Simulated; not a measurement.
# Direct or indirect: MgTe (F-43m)

```cif
data_structure
_symmetry_space_group_name_H-M 'F-43m'
_symmetry_Int_Tables_number 216
_cell_length_a 6.4640
_cell_length_b 6.4640
_cell_length_c 6.4640
_cell_angle_alpha 90.000
_cell_angle_beta 90.000
_cell_angle_gamma 90.000
_cell_volume 270.09
loop_
_atom_site_label
_atom_site_type_symbol
_atom_site_symmetry_multiplicity
_atom_site_Wyckoff_symbol
_atom_site_fract_x
_atom_site_fract_y
_atom_site_fract_z
_atom_site_occupancy
Te1 Te 4 d 0.25000 0.25000 0.75000 1
Mg1 Mg 4 a 0.00000 0.00000 0.00000 1
```

Method: PBE, independent particles, without spin-orbit coupling, line width 0.15 eV (Gaussian). The band structure gives a fundamental gap of 2.42 eV. The spectrum of vertical transitions near the edge:

```
E (eV)  Im ε, E ∥ xyz
  1.98           0.00
  2.10           0.00
  2.22           0.01
  2.34           0.07
  2.46           0.27
  2.58           0.52
  2.70           0.72
  2.82           0.87
  2.94           1.00
  3.06           1.14
  3.18           1.29
  3.30           1.49
  3.42           1.82
  3.54           2.81
  3.66           5.01
```

Problem. Is the gap direct or indirect, and about where do vertical transitions set in?

Solution. Direct: the band path has its least direct gap at the fundamental one, 2.42 eV, and the curves rise from there. Lines are broadened by 0.15 eV, which spreads the edge.

What the underlying runs cost (PBE, MgTe, 2 atoms, k-mesh 6×6×6, cutoff 420 eV), all on 4 threads of Arm Neoverse V2, shared host:

| run | dense mesh | wall time |
| --- | --- | --- |
| SCF and bands | – | 1.2 s |
| SCF and optical response | 10×10×10 | 8.5 s |

[Logs are printed without paths, hosts, clocks, repeated set-up lines and the standing remarks that a program may print on its own settings, such as how far it seeks lower states.]
